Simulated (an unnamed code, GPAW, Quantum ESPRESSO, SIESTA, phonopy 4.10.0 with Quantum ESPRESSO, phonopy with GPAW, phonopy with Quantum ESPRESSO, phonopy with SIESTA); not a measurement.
# Br (Pm-3m): zone-centre modes from displaced atoms

Is this structure of Br (Pm-3m) stable at the zone centre, and do the programs agree?

Method: DFT LDA, scalar-relativistic, plane waves, JTH PAW pseudopotentials (first level), in Quantum ESPRESSO 7.5.

## Step 1: Set-up

It takes space group Pm-3m (No. 221, cubic). The conventional cell has a = 4.598 Å, b = 4.598 Å, c = 4.598 Å, α = 90.00°, β = 90.00°, γ = 90.00°. Br has 8 Br at 3.25 Å nearest.

## Step 2: A first look

A cheap run with smearing and empty bands tells whether the crystal has a gap and keeps its moments, which sets the smearing width and the k meshes later on.

This step: DFT LDA, scalar-relativistic, plane waves, PAW; PAW set soft_1 (unnamed code).

input.yaml reads:

```yaml
crystal:
  lattice:
    - [4.59764038, 0.0, 0.0]
    - [0.0, 4.59764038, 0.0]
    - [0.0, 0.0, 4.59764038]
  atoms:
    - { symbol: Br, position: [0.5, 0.0, 0.0], spin: 1.0 }
    - { symbol: Br, position: [0.0, 0.5, 0.0], spin: 1.0 }
    - { symbol: Br, position: [0.0, 0.0, 0.5], spin: 1.0 }
kpoints:
  mp_grid: { grid: [4, 4, 4] }
hamiltonian:
  xc: lda
  pseudopotentials: { kind: paw, paw: { folder: soft_1 }, xc_functional: pbe }
scf:
  occupations: { method: gaussian, width: 0.1 }
output:
  forces: true
  stress: true
  eigenvalues: true
  populations: true
magnetization:
  spin_polarized: true
```

The run is started by

```console
$ dft run input.yaml --threads 2 --pin off --max-ram 5120MiB --backend cpu --events-out ev --progress --plain --runs-dir out
```

Numbers of over 12 decimals in the logs are rounded to 6 here.

Output:

```text
Engine: dft, aarch64-unknown-linux-gnu
Pseudopotentials: kind: paw
Pseudopotential: Br, paw, valence charge 7, recommended cutoff 420 eV (normal), soft_1/Br.paw
Functional definition: SPW92
  exchange = slater_x
  correlation = pw_c
Crystal: 3 atoms, lattice volume = 97.186 Å³
Basis set: ecut = 420 eV, 1935 PW (Γ)
Bands: 16, of which v1, the nominal top of the filled ones, is band 11 counted from 1 (10 counted from 0)
Symmetry: 48 space group operations
Space group: Pm-3m (ITA 221), of the structure as read, at distance tolerance 4.6e-5 Å
Magnetic group: BNS 221.92 (UNI 1594), of the structure as read, at distance tolerance 4.6e-5 Å
k-points: 10 of 64
Non-local potential: Br, projectors of the file, l = 0: 2, l = 1: 2, l = 2: 2
PAW form: soft (Blöchl's): semilocal exchange-correlation on the pseudo side does not see the compensation charge
[...]
atom   3  Br     0.00000000     0.00000000     0.00000000
  max |Σ_I F_I| component: 9.39e-30 eV/Å
--- Stress (GPa, compression-positive) ---
       -4.049211       0.000000       0.000000
       -0.000000      -4.049211       0.000000
        0.000000       0.000000      -4.049211
  P = ⅓ Tr σ = -4.0492 GPa (-40.492 kbar)
--- Band table (eV; the first three rows and the last of 20) ---
  k-point 0 ↑: bands = [... 7 lower, 0.9791, 0.9791, 2.2183, 2.2183, 2.2183, 6.7052, 8.8393, 9.9878, ... 1 higher]
  k-point 1 ↑: bands = [... 7 lower, 0.6944, 0.7325, 1.2764, 1.9654, 1.9654, 7.5415, 9.8802, 10.2996, ... 1 higher]
  k-point 2 ↑: bands = [... 7 lower, 0.2007, 0.2007, 0.5090, 1.8289, 1.8289, 9.0376, 9.7101, 11.1411, ... 1 higher]
  k-point 9 ↓: bands = [... 7 lower, 2.1656, 2.1656, 2.4565, 2.4565, 2.4565, 7.2120, 11.1587, 11.1587, ... 1 higher]
--- Löwdin populations: 3 sites ---
  site symbol       q [e]    m [muB]
     0     Br      6.9815    -0.0000
     1     Br      6.9815    -0.0000
     2     Br      6.9815    -0.0000
  spilling = 0.002638 (of n_electrons = 21.000000)
[key lines of the parts left out:]
SCF converged after 15 iterations
Magnetization: -0.0000 μB (10.5000 up, 10.5000 down)
Free energy (F): -8079.776614 eV
Fermi energy:    1.843814 eV
```

The job ended after 1.6 s (2 threads of Arm Neoverse V2, shared host; peak memory 0.27 GiB).

Worked out from the results:

```yaml
pressure: -4.049 GPa
volume_per_atom: 32.40 Å³
gap_on_the_k_mesh: 0 eV
```

No gap opens on this mesh, so smearing is kept; the start stands at -4.0 GPa.

## Step 3: Relaxing the cell, Quantum ESPRESSO LDA

A level has its own equilibrium cell, which is sought here; levels that aren't relaxed below take the first one's cell. Plane waves with JTH PAW potentials: the basis doesn't move with the atoms and converges with the cutoff.

This step: DFT LDA, scalar-relativistic, plane waves, JTH PAW pseudopotentials (Quantum ESPRESSO 7.5).

relax.py reads:

```python
import os
import numpy as np
from ase.io import read, write
from ase.calculators.espresso import Espresso, EspressoProfile
from ase.constraints import FixSymmetry
from ase.optimize import BFGS
from ase.filters import FrechetCellFilter

def calculator(label):
    return Espresso(profile=EspressoProfile(command='mpirun -n 2 pw.x -nk 2', pseudo_dir=os.path.abspath('pseudo')), directory=label,
                    pseudopotentials={'Br': 'Br.upf'}, kpts=(10, 10, 10),
                    input_data=dict(ecutwfc=54.0, ecutrho=270.0, occupations='smearing', smearing='fd', degauss=0.00735, conv_thr=1e-10,
                                    mixing_beta=0.7, electron_maxstep=200, tprnfor=True, tstress=True))

atoms = read('POSCAR')
atoms.set_constraint(FixSymmetry(atoms, symprec=1e-3))
atoms.calc = calculator('relax')
opt = BFGS(FrechetCellFilter(atoms), trajectory='relax.traj')
if not opt.run(fmax=0.002, steps=80):
    raise RuntimeError('relaxation not converged')
print('cell', atoms.cell.cellpar().round(4), 'volume per atom', round(atoms.get_volume() / len(atoms), 4))
```

POSCAR reads:

```
Br
 1.0000000000000000
     4.5976403799999996    0.0000000000000000    0.0000000000000000
     0.0000000000000000    4.5976403799999996    0.0000000000000000
     0.0000000000000000    0.0000000000000000    4.5976403799999996
 Br 
   3
Direct
  0.5000000000000000  0.0000000000000000  0.0000000000000000
  0.0000000000000000  0.5000000000000000  0.0000000000000000
  0.0000000000000000  0.0000000000000000  0.5000000000000000
```

The run is started by

```console
$ python relax.py
```

Output:

```text
[clock times left out]
Step          Energy          fmax
BFGS:    0    -8067.224357        0.791996
BFGS:    1    -8067.250488        0.747559
BFGS:    2    -8067.396303        0.355104
BFGS:    3    -8067.420448        0.078943
BFGS:    4    -8067.421881        0.006058
BFGS:    5    -8067.421889        0.000128
cell [ 4.3699  4.3699  4.3699 90.     90.     90.    ] volume per atom 27.8153
```

Relaxation path:

```
step  energy less that of the first step (eV)  volume (Å³)
   1                                   0.0000        97.19
   2                                  -0.0261        96.09
   3                                  -0.1719        79.44
   4                                  -0.1961        84.46
   5                                  -0.1975        83.52
   6                                  -0.1975        83.45
```

```
conventional cell, symmetrised  before  after   change
                         a (Å)   4.598  4.370   -5.0 %
                         b (Å)   4.598  4.370   -5.0 %
                         c (Å)   4.598  4.370   -5.0 %
              volume (Å³/atom)   32.40  27.82  -14.1 %
```

The relaxed structure:

```
CELL_PARAMETERS angstrom
4.36987 0.00000 0.00000
0.00000 4.36987 0.00000
0.00000 0.00000 4.36987
ATOMIC_POSITIONS crystal
Br 0.50000 0.00000 0.00000
Br 0.00000 0.50000 0.00000
Br 0.00000 0.00000 0.50000
```

Numbers from this step:

```
volume per atom : 27.82 Å³
```

The cutoff is raised for this step, since the stress converges more slowly than the forces and a low one would shrink the cell.

## Step 4: Displaced cells, Quantum ESPRESSO LDA (own cell)

At the zone centre all cells move alike, so single atoms of the unit cell are moved, by 0.02 Å along the few directions that symmetry leaves unlike.

forces.py reads:

```python
import os
import numpy as np
from ase.io import read, write
from ase.calculators.espresso import Espresso, EspressoProfile
from glob import glob

def calculator(label):
    return Espresso(profile=EspressoProfile(command='mpirun -n 2 pw.x -nk 2', pseudo_dir=os.path.abspath('pseudo')), directory=label,
                    pseudopotentials={'Br': 'Br.upf'}, kpts=(10, 10, 10),
                    input_data=dict(ecutwfc=40.0, ecutrho=200.0, occupations='smearing', smearing='fd', degauss=0.00735, conv_thr=1e-10,
                                    mixing_beta=0.7, electron_maxstep=200, tprnfor=True, tstress=False))

forces = []
for name in sorted(glob('POSCAR-*')):
    atoms = read(name, format='vasp')
    atoms.calc = calculator(name.replace('POSCAR', 'disp'))
    forces.append(atoms.get_forces())
    print(name, 'energy', round(atoms.get_potential_energy(), 6), 'eV  largest force', round(float(abs(forces[-1]).max()), 5), 'eV/A', flush=True)
np.save('forces.npy', np.array(forces))
```

POSCAR reads:

```
Br
 1.0000000000000000
     4.3698686000000011    0.0000000000000000    0.0000000000000000
     0.0000000000000000    4.3698686000000011    0.0000000000000000
     0.0000000000000000    0.0000000000000000    4.3698686000000011
 Br 
   3
Direct
  0.5000000000000000  0.0000000000000000  0.0000000000000000
  0.0000000000000000  0.5000000000000000  0.0000000000000000
  0.0000000000000000  0.0000000000000000  0.5000000000000000
```

displace.py reads:

```python
import phonopy
from phonopy.interface.calculator import read_crystal_structure, write_supercells_with_displacements

cell, info = read_crystal_structure('POSCAR', interface_mode='vasp')
ph = phonopy.Phonopy(cell, supercell_matrix=[1, 1, 1], primitive_matrix='P')
ph.generate_displacements(distance=0.02)
write_supercells_with_displacements('vasp', ph.supercell, ph.supercells_with_displacements)
ph.save('phonopy_disp.yaml')
print(len(ph.supercells_with_displacements), 'displaced supercells of', len(ph.supercell), 'atoms')
```

The run is started by

```console
$ python displace.py
$ python forces.py
```

Output:

```text
POSCAR-001 energy -8067.421284 eV  largest force 0.05714 eV/A
```

The largest force component is 0.057 eV/Å. The forces are taken at 40 Ry, well under the cutoff of the relaxation, so they carry a larger basis error.

## Step 5: Force constants by phonopy, Quantum ESPRESSO LDA (own cell)

Forces over shifts give the constants, symmetry fills in the rest, and the drift of the forces is removed so that the acoustic modes vanish at Γ.

phonons.py reads:

```python
import numpy as np
import phonopy

ph = phonopy.load('phonopy_disp.yaml', produce_fc=False, is_nac=False)
f = np.load('forces.npy')
ph.forces = f - f.mean(axis=1, keepdims=True)
ph.produce_force_constants()
ph.symmetrize_force_constants()
ph.run_qpoints([[0, 0, 0]])
print('THz', np.round(ph.qpoints.frequencies[0], 3))
ph.set_irreps([0, 0, 0], degeneracy_tolerance=0.05)
ph.show_irreps()
```

The run is started by

```console
$ python phonons.py
```

Output:

```text
THz [-0.    -0.     0.     2.167  2.167  2.167  4.305  4.305  4.305]

-------------------------------
  Irreducible representations
-------------------------------
q-point: [0. 0. 0.]
Point group: m-3m
Point group at q-point: m-3m

Original rotation matrices:

     1         2         3         4         5         6
 --------  --------  --------  --------  --------  --------
  1  0  0  -1  0  0   0 -1  0   0  1  0  -1  0  0   1  0  0
  0  1  0   0 -1  0   1  0  0  -1  0  0   0 -1  0   0  1  0
  0  0  1   0  0 -1   0  0  1   0  0 -1   0  0  1   0  0 -1

     7         8         9        10        11        12
 --------  --------  --------  --------  --------  --------
  0  1  0   0 -1  0   1  0  0  -1  0  0   0 -1  0   0  1  0
 -1  0  0   1  0  0   0 -1  0   0  1  0  -1  0  0   1  0  0
  0  0  1   0  0 -1   0  0 -1   0  0  1   0  0 -1   0  0  1

    13        14        15        16        17        18
 --------  --------  --------  --------  --------  --------
 -1  0  0   1  0  0   0  1  0   0 -1  0   0  0  1   0  0 -1
  0  1  0   0 -1  0   1  0  0  -1  0  0   1  0  0  -1  0  0
  0  0 -1   0  0  1   0  0 -1   0  0  1   0  1  0   0 -1  0

    19        20        21        22        23        24
 --------  --------  --------  --------  --------  --------
  0  0  1   0  0 -1   0  0  1   0  0 -1   0  0  1   0  0 -1
  0 -1  0   0  1  0  -1  0  0   1  0  0   0  1  0   0 -1  0
  1  0  0  -1  0  0   0 -1  0   0  1  0  -1  0  0   1  0  0

    25        26        27        28        29        30
 --------  --------  --------  --------  --------  --------
  0  0 -1   0  0  1   0  0 -1   0  0  1   0  0 -1   0  0  1
  1  0  0  -1  0  0   0 -1  0   0  1  0  -1  0  0   1  0  0
  0 -1  0   0  1  0  -1  0  0   1  0  0   0  1  0   0 -1  0

    31        32        33        34        35        36
 --------  --------  --------  --------  --------  --------
  0  0 -1   0  0  1   0  1  0   0 -1  0   1  0  0  -1  0  0
[...]
37        38        39        40        41        42
 --------  --------  --------  --------  --------  --------
[...]
43        44        45        46        47        48
 --------  --------  --------  --------  --------  --------
[...]
Transformation matrix:

 1.000  0.000  0.000
 0.000  1.000  0.000
 0.000  0.000  1.000

Rotation matrices after transformation matrix:

     E         i        C4        S4       C4^2       sgh
 --------  --------  --------  --------  --------  --------
[...]
C4        S4       C4^2       sgh       C2        sgd
 --------  --------  --------  --------  --------  --------
[...]
C4^2       sgh       C2        sgd       C3        S6
 --------  --------  --------  --------  --------  --------
[...]
C2        sgd       C3        S6        C4        S4
 --------  --------  --------  --------  --------  --------
[...]
C3        S6        C2        sgd       C3        S6
 --------  --------  --------  --------  --------  --------
[...]
C4        S4        C3        S6        C4        S4
 --------  --------  --------  --------  --------  --------
[...]
0  1  0   0 -1  0   0  0  1   0  0 -1   0  0  1   0  0 -1
  1  0  0  -1  0  0   1  0  0  -1  0  0   0 -1  0   0  1  0

    C3        S6        C2        sgd       C3        S6
 --------  --------  --------  --------  --------  --------
  0 -1  0   0  1  0  -1  0  0   1  0  0   0 -1  0   0  1  0
  0  0  1   0  0 -1   0  0  1   0  0 -1   0  0 -1   0  0  1
 -1  0  0   1  0  0   0  1  0   0 -1  0   1  0  0  -1  0  0

    C2        sgd       C3        S6        C4        S4
 --------  --------  --------  --------  --------  --------
 -1  0  0   1  0  0   0  1  0   0 -1  0   1  0  0  -1  0  0
  0  0 -1   0  0  1   0  0 -1   0  0  1   0  0 -1   0  0  1
  0 -1  0   0  1  0  -1  0  0   1  0  0   0  1  0   0 -1  0

Character table:

  1 (  -0.000): T1u
    ( 3,   0.0) ( 3, 180.0) ( 1,   0.0) ( 1, 180.0) ( 1, 180.0) ( 1,   0.0)
    ( 1,   0.0) ( 1, 180.0) ( 1, 180.0) ( 1,   0.0) ( 1, 180.0) ( 1,   0.0)
    ( 1, 180.0) ( 1,   0.0) ( 1, 180.0) ( 1,   0.0) ( 0,   0.0) ( 0,   0.0)
    ( 1, 180.0) ( 1,   0.0) ( 0,   0.0) ( 0,   0.0) ( 1,   0.0) ( 1, 180.0)
    ( 0,   0.0) ( 0,   0.0) ( 1, 180.0) ( 1,   0.0) ( 0,   0.0) ( 0,   0.0)
    ( 1,   0.0) ( 1, 180.0) ( 0,   0.0) ( 0,   0.0) ( 1,   0.0) ( 1, 180.0)
    ( 0,   0.0) ( 0,   0.0) ( 1, 180.0) ( 1,   0.0) ( 0,   0.0) ( 0,   0.0)
    ( 1, 180.0) ( 1,   0.0) ( 0,   0.0) ( 0,   0.0) ( 1,   0.0) ( 1, 180.0)

  4 (   2.167): T2u
    ( 3,   0.0) ( 3, 180.0) ( 1, 180.0) ( 1,   0.0) ( 1, 180.0) ( 1,   0.0)
    ( 1, 180.0) ( 1,   0.0) ( 1, 180.0) ( 1,   0.0) ( 1,   0.0) ( 1, 180.0)
    ( 1, 180.0) ( 1,   0.0) ( 1,   0.0) ( 1, 180.0) ( 0,   0.0) ( 0,   0.0)
    ( 1,   0.0) ( 1, 180.0) ( 0,   0.0) ( 0,   0.0) ( 1, 180.0) ( 1,   0.0)
    ( 0,   0.0) ( 0,   0.0) ( 1,   0.0) ( 1, 180.0) ( 0,   0.0) ( 0,   0.0)
    ( 1, 180.0) ( 1,   0.0) ( 0,   0.0) ( 0,   0.0) ( 1, 180.0) ( 1,   0.0)
    ( 0,   0.0) ( 0,   0.0) ( 1,   0.0) ( 1, 180.0) ( 0,   0.0) ( 0,   0.0)
    ( 1,   0.0) ( 1, 180.0) ( 0,   0.0) ( 0,   0.0) ( 1, 180.0) ( 1,   0.0)

  7 (   4.305): T1u
    ( 3,   0.0) ( 3, 180.0) ( 1,   0.0) ( 1, 180.0) ( 1, 180.0) ( 1,   0.0)
    ( 1,   0.0) ( 1, 180.0) ( 1, 180.0) ( 1,   0.0) ( 1, 180.0) ( 1,   0.0)
    ( 1, 180.0) ( 1,   0.0) ( 1, 180.0) ( 1,   0.0) ( 0,   0.0) ( 0,   0.0)
    ( 1, 180.0) ( 1,   0.0) ( 0,   0.0) ( 0,   0.0) ( 1,   0.0) ( 1, 180.0)
    ( 0,   0.0) ( 0,   0.0) ( 1, 180.0) ( 1,   0.0) ( 0,   0.0) ( 0,   0.0)
    ( 1,   0.0) ( 1, 180.0) ( 0,   0.0) ( 0,   0.0) ( 1,   0.0) ( 1, 180.0)
    ( 0,   0.0) ( 0,   0.0) ( 1, 180.0) ( 1,   0.0) ( 0,   0.0) ( 0,   0.0)
    ( 1, 180.0) ( 1,   0.0) ( 0,   0.0) ( 0,   0.0) ( 1,   0.0) ( 1, 180.0)
```

Worked out from the results:

```yaml
highest_optical_zone_centre_mode_no_lo_to_term: 143.6 cm⁻¹
lowest_optical_zone_centre_mode: 72.28 cm⁻¹
```

No LO-TO term; unit eigenvectors of the mass-weighted matrix. Modes at Γ:

```
mode  frequency (cm⁻¹)  symmetry
   1               0.0       T1u
   2               0.0       T1u
   3               0.0       T1u
   4              72.3       T2u
   5              72.3       T2u
   6              72.3       T2u
   7             143.6       T1u
   8             143.6       T1u
   9             143.6       T1u
```

Displacements in mode 4 (72.3 cm⁻¹), the largest set to 1:
```
Br1  0.00 -0.01 -0.49
Br2  1.00  0.00  0.49
Br3 -1.00  0.01  0.00
```

Displacements in mode 7 (143.6 cm⁻¹), the largest set to 1:
```
Br1  0.00  0.00 -0.50
Br2  0.00  0.00 -0.50
Br3  0.00  0.00  1.00
```

The lowest optical mode at Γ lies at 72 cm⁻¹.

## Step 6: The level's own cell, GPAW LDA

A level has its own equilibrium cell, which is sought here; levels that aren't relaxed below take the first one's cell. Plane waves don't move with the atoms and converge with the cutoff; the PAW setups add fixed atomic parts.

This step: DFT LDA, scalar-relativistic, plane waves, GPAW PAW setups (GPAW 26.7.0).

relax.py reads:

```python
import os
import numpy as np
from ase.io import read, write
from gpaw import GPAW, PW, FermiDirac
from ase.constraints import FixSymmetry
from ase.optimize import BFGS
from ase.filters import FrechetCellFilter

def calculator(label):
    return GPAW(mode=PW(650), xc='LDA', kpts={'size': (10, 10, 10), 'gamma': True}, occupations=FermiDirac(0.1),
                convergence={'forces': 1e-4, 'density': 1e-7}, maxiter=200, txt=label + '.txt')

atoms = read('POSCAR')
atoms.set_constraint(FixSymmetry(atoms, symprec=1e-3))
atoms.calc = calculator('relax')
opt = BFGS(FrechetCellFilter(atoms), trajectory='relax.traj')
if not opt.run(fmax=0.002, steps=80):
    raise RuntimeError('relaxation not converged')
print('cell', atoms.cell.cellpar().round(4), 'volume per atom', round(atoms.get_volume() / len(atoms), 4))
```

POSCAR is that of step 4.

The run is started by

```console
$ mpirun -n 2 gpaw python relax.py
```

Output:

```text
[clock times left out]
Step          Energy          fmax
BFGS:    0       -4.872825        0.031383
BFGS:    1       -4.872868        0.028341
BFGS:    2       -4.873067        0.000204
cell [ 4.3766  4.3766  4.3766 90.     90.     90.    ] volume per atom 27.9443
cell [ 4.3766  4.3766  4.3766 90.     90.     90.    ] volume per atom 27.9443
```

Relaxation path:

```
step  energy less that of the first step (eV)  volume (Å³)
   1                                   0.0000        83.45
   2                                   0.0000        83.48
   3                                  -0.0002        83.83
```

```
conventional cell, symmetrised  before  after  change
                         a (Å)   4.370  4.377  +0.2 %
                         b (Å)   4.370  4.377  +0.2 %
                         c (Å)   4.370  4.377  +0.2 %
              volume (Å³/atom)   27.82  27.94  +0.5 %
```

Final coordinates:

```cif
data_structure
_symmetry_space_group_name_H-M 'P 1'
_symmetry_Int_Tables_number 1
_cell_length_a 4.3766
_cell_length_b 4.3766
_cell_length_c 4.3766
_cell_angle_alpha 90.000
_cell_angle_beta 90.000
_cell_angle_gamma 90.000
_cell_volume 83.83
loop_
_atom_site_label
_atom_site_type_symbol
_atom_site_fract_x
_atom_site_fract_y
_atom_site_fract_z
_atom_site_occupancy
Br1 Br 0.50000 0.00000 0.00000 1
Br2 Br 0.00000 0.50000 0.00000 1
Br3 Br 0.00000 0.00000 0.50000 1
```

Worked out from the results:

```
volume per atom : 27.94 Å³
```

Its volume is 0.5 % above that of the first level. The cutoff is raised for this step, since the stress converges more slowly than the forces and a low one would shrink the cell.

## Step 7: Forces on displaced atoms, GPAW LDA (own cell)

forces.py reads:

```python
import os
import numpy as np
from ase.io import read, write
from gpaw import GPAW, PW, FermiDirac
from glob import glob
from ase.parallel import parprint, world

def calculator(label):
    return GPAW(mode=PW(600), xc='LDA', kpts={'size': (10, 10, 10), 'gamma': True}, occupations=FermiDirac(0.1),
                convergence={'forces': 1e-4, 'density': 1e-7}, maxiter=200, txt=label + '.txt')

forces = []
for name in sorted(glob('POSCAR-*')):
    atoms = read(name, format='vasp')
    atoms.calc = calculator(name.replace('POSCAR', 'disp'))
    forces.append(atoms.get_forces())
    parprint(name, 'energy', round(atoms.get_potential_energy(), 6), 'eV  largest force', round(float(abs(forces[-1]).max()), 5), 'eV/A', flush=True)
if world.rank == 0:
    np.save('forces.npy', np.array(forces))
```

POSCAR reads:

```
Br
 1.0000000000000000
     4.3766111000000016    0.0000000000000000    0.0000000000000000
     0.0000000000000000    4.3766111000000016    0.0000000000000000
     0.0000000000000000    0.0000000000000000    4.3766111000000016
 Br 
   3
Direct
  0.5000000000000000  0.0000000000000000  0.0000000000000000
  0.0000000000000000  0.5000000000000000  0.0000000000000000
  0.0000000000000000  0.0000000000000000  0.5000000000000000
```

displace.py is that of step 4.

The run is started by

```console
$ python displace.py
$ mpirun -n 2 gpaw python forces.py
```

Output:

```text
POSCAR-001 energy -4.794561 eV  largest force 0.05717 eV/A
```

Worked out from the results:

| Item | Value |
| --- | --- |
| net force left over, by displaced cell | 0 eV/Å |

The largest force component is 0.057 eV/Å.

(Part 1 of 3 ends here.)

[Host names and launcher messages were left out of these logs when they were recorded.]

[Logs are printed without paths, hosts, clocks, repeated set-up lines and the standing remarks that a program may print on its own settings, such as how far it seeks lower states.]

[Hosts, paths, dates, database ids (printed as entryN), source tags and the programs' standing remarks are cut or masked in the printed files.]
